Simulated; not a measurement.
## Zn_C in C (Fd-3m), charge +1

Aim: the structure, spin and electronic states of Zn_C in C (Fd-3m) with charge +1. The model is a cell of 128 host atoms with 1 C taken out and 1 Zn put in.

Program: an electronic-structure code. Level of theory: plane-wave PAW DFT, PBEsol; relaxation and single points of a defect supercell at fixed charge in a uniform background. Results are calculated unless marked as measured.

**1. Starting point**

The cell holds 128 atoms: 127 C and 1 Zn. Its edges and angles: a = 10.052 Å, b = 10.052 Å, c = 10.052 Å, α = 60.0°, β = 60.0°, γ = 60.0°. It derives from C (space group Fd-3m). Nearest the centre at fractional (0.500, 0.500, 0.500): Zn85 at 0.00 Å, C86 at 1.54 Å, C54 at 1.54 Å, C78 at 1.54 Å, C84 at 1.54 Å, C53 at 2.51 Å, C55 at 2.51 Å, C83 at 2.51 Å. The cell carries charge +1.

Known beforehand: the electronic dielectric constant, 5.87, and the static one, 5.87, from a response run on this crystal (DFPT, PBEsol) at that run's own cell.

The cell's shortest repeat is 10.1 Å.

The run is spin-polarised, with the moment locked to 3 μB.

**2. Geometry, PBEsol**

Each atom starts 0.05 Å or so off its site in a random direction: a symmetric start keeps its symmetry, and would miss off-centre moves and Jahn–Teller distortions. Forces are taken at one point at (¼, ¼, ¼). The cell holds 1 electron fewer than the neutral one, with a uniform background that keeps it neutral on the whole. The moment is locked at 3 μB to get this spin state; other moments, where tried, are runs of their own.

File qp1_M3.relax/input.yaml:

```yaml
crystal:
  lattice:
    - [0.0, 1.77688093, 1.77688093]
    - [1.77688093, 0.0, 1.77688093]
    - [1.77688093, 1.77688093, 0.0]
  atoms:
    - { symbol: C, position: [0.0, 0.0, 0.0] }
    - { symbol: C, position: [0.25, 0.25, 0.25] }
  supercell: [4, 4, 4]
  defects: [{ substitution: { at: 84, symbol: Zn } }]
total_charge: 1
basis:
  ecutwfc: 420
  xc_grid: 2
hamiltonian:
  xc: pbesol
  pseudopotentials: { kind: paw, paw: { folder: soft_1 }, xc_functional: pbe }
kpoints:
  mp_grid: { grid: [1, 1, 1], shift: [0.25, 0.25, 0.25] }
magnetization:
  spin_polarized: true
  initial_magnetization: 3
  spin_locking: { lock_magnetization: hard }
scf:
  occupations: { method: fixed }
  max_iter: 80
output:
  forces: true
  charged_corrections: { epsilon: 5.87, static_epsilon: 5.87 }
relax:
  f_tol: 0.02
  max_steps: 80
  random_displacement: { amplitude: 0.05, seed: 9100 }
checkpoint:
  write: "../qp1_M3.relax.run"
  compress: false
  write_wavefunctions: true
  write_every: 100000
```

On the command line:

```console
$ dft run input.yaml --threads 4 --pin off --max-ram 15073MiB --backend cpu --events-out ev --progress --plain --runs-dir out
```

Numbers of over 12 decimals in the logs are rounded to 6 here.

What it wrote:

```text
[... repeated set-up lines and file paths are left out, and long positions are rounded to six places ...]
Engine: dft, aarch64-unknown-linux-gnu
Pseudopotentials: kind: paw
Pseudopotential: C, paw, valence charge 4, recommended cutoff 420 eV (normal), soft_1/C.paw
Pseudopotential: Zn, paw, valence charge 12, recommended cutoff 420 eV (normal), soft_1/Zn.paw
Functional definition: PBEsol
  exchange = pbesol_x
  correlation = pbesol_c
Crystal: 128 atoms, lattice volume = 718.100 Å³
Basis set: ecut = 420 eV, 14163 PW (Γ), exchange–correlation on 144×144×144 points (8 copies of the dense FFT grid, shifted against one another)
Bands: 389, of which v1, the nominal top of the filled ones, is band 260 counted from 1 (259 counted from 0)
Symmetry: 1 space group operations
k-points: 1
Non-local potential: C, projectors of the file, l = 0: 2, l = 1: 2, l = 2: 1
Non-local potential: Zn, projectors of the file, l = 0: 2, l = 1: 2, l = 2: 3, l = 3: 1
PAW form: soft (Blöchl's): semilocal exchange-correlation on the pseudo side does not see the compensation charge
PAW frozen core: C, regenerated for the run's functional, and the local potential with it (the file was generated under x = pbe(κ = 0.804, μ = 0.219515), c = pbe(β = 0.066725))
PAW frozen core: Zn, regenerated for the run's functional, and the local potential with it (the file was generated under x = pbe(κ = 0.804, μ = 0.219515), c = pbe(β = 0.066725))
PAW one-centre angular grid: C, 110 points (default); XC on 64 Gauss nodes
PAW one-centre angular grid: Zn, 590 points (default); XC on 64 Gauss nodes
Initial density: superposition of atomic densities (chi_scale 0.1, normalization cell, long waves kept (reshape's long-wave potential 0.37 eV rms))
Starting moments: Σ|m| = 3 μB on 128 of 128 sites
Initial wavefunctions: pseudopotential atomic-orbital guess
Functional: x = pbesol(κ = 0.804, μ = 0.123457), c = pbesol(β = 0.046)
SCF iter   1: F=—  HF=-34636.004596 eV  |F-HF|=—  |Δ(HF+E_count)|=         —  Δρ=7.31e-2 (↑7.31e-2 ↓7.08e-2)  dr2=1.30e2  dr2_m=2.13e-2  M=3.000 μB ∫|m|=3.000 μB  β_m=0.30  ethr=3.10e-3  ⟨swp⟩=6.0  Hψ=3064  notcnv=0  defer=244
preconditioner: auto → Resta (q_TF=auto, 2.585 Å⁻¹)  ε∞=4.4  [insulator: Δε(μ)=0.354 eV  Ē_g=17.220 eV  n_scr=180 (ndim 8)  ℏωp=31.6 eV  f_vac=0.000  ε∞_Penn≈4.4]
spin=Collinear: Resta preconditioning applied to the charge; magnetization (m = ρ↑ − ρ↓) channel mixes plain (no charge-response kernel on spin).
SCF iter   2: F=—  HF=-34614.315305 eV  |F-HF|=—  |Δ(HF+E_count)|=    2.17e1  Δρ=5.20e-2 (↑5.20e-2 ↓5.11e-2)  dr2=5.45e1  dr2_m=3.67e-1  M=3.000 μB ∫|m|=3.008 μB  β_m=0.58  ethr=3.10e-3  ⟨swp⟩=3.5  Hψ=1156  notcnv=0  defer=247
SCF iter   3: F=—  HF=-34597.562720 eV  |F-HF|=—  |Δ(HF+E_count)|=    1.68e1  Δρ=2.85e-2 (↑1.95e-2 ↓2.85e-2)  dr2=1.83e1  dr2_m=2.40e-1  M=3.000 μB ∫|m|=3.012 μB  β_m=0.51  ethr=3.10e-3  ⟨swp⟩=3.5  Hψ=1727  notcnv=0  defer=248
SCF iter   4: F=—  HF=-34593.653402 eV  |F-HF|=—  |Δ(HF+E_count)|=    3.91e0  Δρ=5.10e-3 (↑4.75e-3 ↓5.10e-3)  dr2=4.19e-1  dr2_m=6.83e-3  M=3.000 μB ∫|m|=3.079 μB  β_m=0.50  ethr=3.10e-3  ⟨swp⟩=4.5  Hψ=1207  notcnv=0  defer=253
SCF iter   5: F=—  HF=-34593.657141 eV  |F-HF|=—  |Δ(HF+E_count)|=   3.74e-3  Δρ=2.48e-3 (↑2.31e-3 ↓2.48e-3)  dr2=5.85e-2  dr2_m=4.60e-3  M=3.000 μB ∫|m|=3.045 μB  β_m=0.73  ethr=8.07e-5  ⟨swp⟩=3.5  Hψ=1474  notcnv=0  defer=255
SCF iter   6: F=—  HF=-34593.714349 eV  |F-HF|=—  |Δ(HF+E_count)|=   5.72e-2  Δρ=4.47e-4 (↑4.00e-4 ↓4.47e-4)  dr2=3.30e-3  dr2_m=5.55e-5  M=3.000 μB ∫|m|=3.043 μB  β_m=0.72  ethr=1.13e-5  ⟨swp⟩=3.0  Hψ=1009  notcnv=0  defer=255
SCF iter   7: F=—  HF=-34593.715268 eV  |F-HF|=—  |Δ(HF+E_count)|=   9.19e-4  Δρ=2.15e-4 (↑8.39e-5 ↓2.15e-4)  dr2=2.94e-4  dr2_m=5.08e-5  M=3.000 μB ∫|m|=3.044 μB  β_m=0.86  ethr=6.36e-7  ⟨swp⟩=4.0  Hψ=1457  notcnv=0  defer=255
SCF iter   8: F=—  HF=-34593.715344 eV  |F-HF|=—  |Δ(HF+E_count)|=   7.62e-5  Δρ=5.33e-5 (↑3.90e-5 ↓5.33e-5)  dr2=5.61e-5  dr2_m=1.90e-6  M=3.000 μB ∫|m|=3.045 μB  β_m=0.82  ethr=5.67e-8  ⟨swp⟩=2.5  Hψ=1091  notcnv=0  defer=255
SCF iter   9: F=-34593.715339 eV  HF=-34593.715343 eV  |F-HF|=4.15e-6  |Δ(HF+E_count)|=   1.45e-6  Δρ=2.31e-5 (↑1.63e-5 ↓2.31e-5)  dr2=6.98e-6  dr2_m=1.52e-7  M=3.000 μB ∫|m|=3.045 μB  ethr=1.93e-9  ⟨swp⟩=3.0  Hψ=2977  notcnv=0
SCF 1 converged in 9 iterations: F = -34593.715339 eV  dr2 = 6.98e-6
  greatest PAW one-centre occupation: 0.987 electrons in one spin orbital (limit 2), on the Zn atom at site 84 (counted from 0), in its partial waves of l = 2
relax step   1: F+E_penalty+E_count = -34593.71533879 eV  Δ(F+E_penalty+E_count) = +0.000e0 eV  max|allowed force component| = 1.288e1 eV/Å  Δτ_max = 0.0000 Å  (9 SCF iters, dr2 threshold 1.00e-5 eV, accepted)
[... the SCF cycles and remarks between the steps are left out from here to the last step ...]
relax step   2: F+E_penalty+E_count = -34605.05483440 eV  Δ(F+E_penalty+E_count) = -1.134e1 eV  max|allowed force component| = 6.212e0 eV/Å  Δτ_max = 0.1440 Å  (6 SCF iters, dr2 threshold 1.00e-4 eV, accepted)
relax step   3: F+E_penalty+E_count = -34608.42231531 eV  Δ(F+E_penalty+E_count) = -3.367e0 eV  max|allowed force component| = 8.033e-1 eV/Å  Δτ_max = 0.1410 Å  (7 SCF iters, dr2 threshold 1.00e-4 eV, accepted)
relax step   4: F+E_penalty+E_count = -34608.49158705 eV  Δ(F+E_penalty+E_count) = -6.927e-2 eV  max|allowed force component| = 2.448e-1 eV/Å  Δτ_max = 0.0262 Å  (6 SCF iters, dr2 threshold 4.03e-5 eV, accepted)
relax step   5: F+E_penalty+E_count = -34608.49612556 eV  Δ(F+E_penalty+E_count) = -4.539e-3 eV  max|allowed force component| = 3.597e-2 eV/Å  Δτ_max = 0.0102 Å  (6 SCF iters, dr2 threshold 3.74e-6 eV, accepted)
SCF iter   1: F=—  HF=-34608.496914 eV  |F-HF|=—  |Δ(HF+E_count)|=         —  Δρ=3.93e-5 (↑3.93e-5 ↓3.74e-5)  dr2=2.69e-5  dr2_m=1.31e-6  M=3.000 μB ∫|m|=3.106 μB  β_m=0.30  ethr=7.08e-8  ⟨swp⟩=4.5  Hψ=1472  notcnv=0  defer=254
SCF iter   2: F=—  HF=-34608.496217 eV  |F-HF|=—  |Δ(HF+E_count)|=   6.98e-4  Δρ=2.73e-5 (↑2.73e-5 ↓2.50e-5)  dr2=1.09e-5  dr2_m=6.66e-7  M=3.000 μB ∫|m|=3.106 μB  β_m=0.58  ethr=5.19e-9  ⟨swp⟩=2.0  Hψ=889  notcnv=0  defer=242
SCF iter   3: F=—  HF=-34608.496214 eV  |F-HF|=—  |Δ(HF+E_count)|=   2.88e-6  Δρ=4.67e-6 (↑4.33e-6 ↓4.67e-6)  dr2=2.78e-7  dr2_m=2.00e-8  M=3.000 μB ∫|m|=3.106 μB  β_m=0.61  ethr=2.11e-9  ⟨swp⟩=2.5  Hψ=1011  notcnv=0  defer=242
iter 4 did not close the SCF: its close was put off for a magnetic moment that had not settled (scf_convergence_deferred on its scf_iter line)
SCF iter   4: F=-34608.496214 eV  HF=-34608.496214 eV  |F-HF|=1.12e-7  |Δ(HF+E_count)|=   3.38e-8  Δρ=2.63e-6 (↑2.00e-6 ↓2.63e-6)  dr2=8.77e-8  dr2_m=2.41e-9  M=3.000 μB ∫|m|=3.106 μB  β_m=0.52  ethr=1.93e-11  ⟨swp⟩=5.0  Hψ=2214  notcnv=0
SCF iter   5: F=-34608.496214 eV  HF=-34608.496214 eV  |F-HF|=2.72e-9  |Δ(HF+E_count)|=   2.63e-8  Δρ=6.54e-7 (↑5.88e-7 ↓6.54e-7)  dr2=7.15e-9  dr2_m=3.91e-10  M=3.000 μB ∫|m|=3.106 μB  ethr=1.69e-11  ⟨swp⟩=2.5  Hψ=2116  notcnv=0
SCF 6 converged in 5 iterations: F = -34608.496214 eV  dr2 = 7.15e-9
relax step   6: F+E_penalty+E_count = -34608.49621370 eV  Δ(F+E_penalty+E_count) = -8.814e-5 eV  max|allowed force component| = 1.653e-2 eV/Å  Δτ_max = 0.0007 Å  (5 SCF iters, accepted)
NSCF: frozen V_eff on 1 k-points
the band table was solved once a step of the walk had ended and its energy, with any forces and stress, was formed, with the checks that follow a solve (3700 applications of the Hamiltonian). They found nothing against the state; [...]
SCF converged after 5 iterations
Magnetization: 3.0000 μB (261.0000 up, 258.0000 down)
Absolute magnetization: 3.1098 μB (∫|ρ↑−ρ↓|, with the PAW one-centre terms)
Spin contamination: 0.0039 ħ² per cell (⟨S²⟩ above its minimum at these occupations)
Per-site moments (μB) at R_I (Å): [(-2.2121617912751725e-5, 0.634143), (0.00198749, 0.634077), (-6.181586649293638e-5, 0.633739), [... 125 left out ...]
Free energy (F): -34608.496214 eV
Harris-Foulkes:  -34608.496214 eV  (|F-HF|=2.72e-9)
Internal energy: -34608.496214 eV  (E = F + TS)
E sigma→0 (E₀):  -34608.496214 eV
Fermi energy:    14.119988 (↑ 14.119988, ↓ 13.222494) eV
--- Per-component energies (eV) ---
  E_band       = 2396.393835
  E_kinetic    = 11603.026826
  E_local      = -8803.530043  (includes V_loc(G=0)·N_el)
  E_nonlocal   = 3735.883150
  E_hartree    = 2394.698542
  E_xc         = -6104.568633
  E_vxc        = -7517.881404  (∫ρ·V_xc dr)
  E_paw        = -14061.772080  (= ΣΔE_a)
  E_vpaw       = -1410.502800  (= ΣTr[D̂ρ^β])
  E_aug_tail   = 0.002337  (compensation charges beyond the density's cutoff)
  E_ewald      = -23375.713431
  E_core_change = 3.477118  (= ΣΔE_core)
  E_smearing   = -0.000000  (= −TS)
  E_closure    = 0.000000  (closes the sum)
  E_deformation_potential = 21.965162  (in the stress; not in F)
  Σ components = -34608.496214   (vs F -34608.496214, Δ=0.00e0)
--- Forces (eV/Å), atoms counted from 1 ---
  atom   1  C      0.00033898    -0.00009204    -0.00073341
  atom   2  C     -0.00090583     0.00021636     0.00002903
  [... 50 atoms left out ...]
  atom  53  C      0.00091636    -0.00091886    -0.00087899
  atom  54  C     -0.00359762     0.00607400     0.00289433
  atom  55  C      0.00081285    -0.00135238    -0.00156329
  [... 5 atoms left out ...]
  atom  61  C      0.00074556    -0.00061319     0.00075361
  [... 16 atoms left out ...]
  atom  78  C     -0.00048219     0.00299381     0.00674793
  atom  79  C     -0.00045572     0.00011443    -0.00104266
  [... 4 atoms left out ...]
  atom  84  C     -0.00267150     0.00549247    -0.00080289
  atom  85  Zn     0.00787988    -0.01652847    -0.00629646
  atom  86  C     -0.00115848     0.00668226     0.00377376
  atom  87  C     -0.00184720    -0.00200824    -0.00254443
  [... 41 atoms left out ...]
  max |Σ_I F_I| component: 1.93e-5 eV/Å
--- Charged-cell corrections in eV (Makov–Payne, q = +1.000 e, ε = 5.870) ---
  F (periodic)     = -34608.496214  (uncorrected; the corrections below are reported, never added to it)
  E_corr1          = +0.395605  (monopole, q²α_M/2εL)
  F Makov-Payne    = -34608.100609  (F + E_corr1; no measured alignment; for a localised charge, not one spread in a band: unchecked)
  no potential alignment in this run, which stands beside a crystal: run the host's input off dft write-host-input, and read the two finished runs by dft place-levels (neither reads a slab, a wire or a sheet, whose cell leaves a vacuum)
--- Band table (eV) ---
  k-point 0 ↑: bands = ["-7.9400", "-7.0787", "-6.5484", "-6.5482", [... 381 left out ...] "24.5902", "24.5903", "24.6360", "24.6361"]
  k-point 0 ↓: bands = ["-7.9081", "-7.0466", "-6.5094", "-6.5093", [... 381 left out ...] "24.6229", "24.6340", "24.6739", "24.6740"]
--- Relaxed structure (6 steps of the walk, 6 accepted, 0 SCFs on fresh bases) ---
  F+E_penalty+E_count = -34608.49621370 eV   max|allowed force component| = 1.653e-2 eV/Å
  atoms:
    - { symbol: C, position: [8.79336146444401e-5, -0.000214, -0.000355] }
    - { symbol: C, position: [0.062600, 0.062302, 0.062163] }
    [... 50 atoms left out ...]
    - { symbol: C, position: [0.246031, 0.500396, 0.500258] }
    - { symbol: C, position: [0.279727, 0.573352, 0.573199] }
    - { symbol: C, position: [0.246035, 0.500310, 0.752739] }
    [... 5 atoms left out ...]
    - { symbol: C, position: [0.246028, 0.752882, 0.500171] }
    [... 16 atoms left out ...]
    - { symbol: C, position: [0.573651, 0.279327, 0.573250] }
    - { symbol: C, position: [0.500608, 0.245704, 0.752764] }
    [... 4 atoms left out ...]
    - { symbol: C, position: [0.573639, 0.573382, 0.279241] }
    - { symbol: Zn, position: [0.500122, 0.499613, 0.499570] }
    - { symbol: C, position: [0.573687, 0.573430, 0.573277] }
    - { symbol: C, position: [0.500631, 0.500338, 0.752466] }
    [... 41 atoms left out ...]
```

Elapsed: 3.6 min, on 4 threads of Arm Neoverse V1, shared host; peak memory 3.4 GiB.

Relaxation path:

| step | energy less that of the first step (eV) | largest force component (eV/Å) |
| --- | --- | --- |
| 1 | 0.0000 | 12.8817 |
| 2 | -11.3395 | 6.2116 |
| 3 | -14.7070 | 0.8033 |
| 4 | -14.7762 | 0.2448 |
| 5 | -14.7808 | 0.0360 |
| 6 | -14.7809 | 0.0165 |

The atoms that moved most (Å, from the sites as typed, ahead of the random displacement, the mean shift of all atoms taken out):

| atom | dx | dy | dz | length |
| --- | --- | --- | --- | --- |
| C86 | 0.158 | 0.158 | 0.158 | 0.273 |
| C78 | -0.156 | 0.157 | -0.156 | 0.271 |
| C84 | -0.155 | -0.156 | 0.157 | 0.270 |
| C54 | 0.157 | -0.155 | -0.155 | 0.270 |
| C79 | -0.007 | 0.025 | -0.026 | 0.037 |
| C91 | -0.007 | -0.026 | 0.025 | 0.037 |
| C109 | -0.026 | 0.025 | -0.007 | 0.037 |
| C115 | -0.026 | -0.007 | 0.025 | 0.037 |

The largest force component ends at 0.0165 eV/Å, within the tolerance of 0.02 eV/Å. The energy fell by 14.78 eV, counted from the randomly displaced start.

Neighbours of Zn85 at the end:

| atom | distance (Å) |
| --- | --- |
| C78 | 1.808 |
| C84 | 1.808 |
| C54 | 1.809 |
| C86 | 1.814 |
| C77 | 2.546 |
| C83 | 2.546 |
| C53 | 2.547 |
| C117 | 2.548 |
| C109 | 2.548 |
| C87 | 2.548 |
| C115 | 2.548 |
| C79 | 2.549 |
| C93 | 2.549 |
| C55 | 2.549 |
| C91 | 2.549 |
| C61 | 2.550 |

(Part 1 of 2 ends here.)

[Logs are printed without paths, hosts, clocks, repeated set-up lines and the standing remarks that a program may print on its own settings, such as how far it seeks lower states.]

[Hosts, paths, dates, database ids (printed as entryN), source tags and the programs' standing remarks are cut or masked in the printed files.]

[A defect's name tells the site on which it was built; relaxed atoms can leave that site.]

[For some hosts the program warned that the k-mesh of the response run may be too coarse for force constants and the static dielectric constant; such warnings are not shown here.]
